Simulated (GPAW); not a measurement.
# A resonance of the S K edge of CdS (Greenockite, P6_3mc) against bond length

The cell was scaled uniformly, with the atoms at fixed fractional places, and the S K spectrum of atom 3 (1 Cd at 2.53 Å and 3 Cd at 2.54 Å (tetrahedral, site symmetry 3m) at V × 1) was computed each time (GPAW, LDA, full core hole (charged cell), 12-atom cell with 7.2 Å between holes, 4×4×4 k points, dipole transitions, Gaussian full width 0.9 eV up to 4 eV, rising linearly to 3.5 eV at 25 eV). One of the maxima over 12 eV that can be followed through the series is drawn at random; its energy counts from each run's own zero, the lowest empty level, and is refined by a parabola through three grid points.

| volume | nearest distance R (Å) | maximum (eV) |
| --- | --- | --- |
| V × 0.94 | 2.475 | 14.12 |
| V × 0.97 | 2.501 | 14.02 |
| V × 1 | 2.526 | 13.93 |
| V × 1.03 | 2.551 | ? |
| V × 1.06 | 2.576 | 13.76 |

The database entry behind the starting cell differs from later determinations by our own check (about 0.35 % long), so it need not match the best structure at ambient conditions.

A scattering resonance should follow E = a + b/R². Fit this to the given rows and predict the maximum at V × 1.03.

With x = 1/R²: 0.16325, 0.15987, 0.15672 and 0.15070 Å⁻², mean 0.15764; the mean of E is 13.957 eV. Σ(x − x̄)(E − Ē) = 0.002447 and Σ(x − x̄)² = 8.545e-05, so b = 28.6 eV Å² and a = 13.957 − 28.6 × 0.15764 = 9.44 eV. The line passes the given rows within 0.00 eV. At R = 2.551 Å, x = 0.15367 and E = 13.84 eV. The run gives 13.84 eV: the interpolation misses by +0.00 eV, against a total move of 0.36 eV over the series. The offset a shouldn't be read as the rule's energy origin: the zero itself moves with volume. Over so small a range of R any smooth trend fits this form. The mesh is coarse (0.26 Å⁻¹ between points), so small maxima may be mesh ripples. Lifetime broadening is put in by hand, and intensities beyond about 20 eV depend on it and on the partial waves.

Measured cost of this study's runs, whether or not they are used above (GPAW, LDA, CdS, cutoff 430 eV), all on 4 MPI ranks of AMD EPYC 7R13 (Zen 3), shared host:

| run | atoms | k-mesh | spectrum's k-mesh | empty bands | core hole | wall time |
| --- | --- | --- | --- | --- | --- | --- |
| SCF | 4 | 7×7×4 | – | – | – | 12 s |
| core-level spectrum | 12 | 3×3×3 | 4×4×4 | 182 | FCH | 3.3 min |
| core-level spectrum | 12 | 3×3×3 | 4×4×4 | 171 | FCH | 3 min |
| core-level spectrum | 12 | 3×3×3 | 4×4×4 | 176 | FCH | 3.2 min |
| core-level spectrum | 12 | 3×3×3 | 4×4×4 | 187 | FCH | 3.4 min |
| core-level spectrum | 12 | 3×3×3 | 4×4×4 | 192 | FCH | 3.5 min |

[Hosts, paths, dates, database ids (printed as entryN), source tags and the programs' standing remarks are cut or masked in the printed files.]

[Lists of maxima count a maximum above −3 eV only where it reaches 4 % of the highest in the window and stands out from its surroundings by 2 % of it (1.5 % where it reaches 55 %); shoulders and weaker maxima are passed over, and of the rest the first, up to two pre-edge ones and the few strongest are named.]
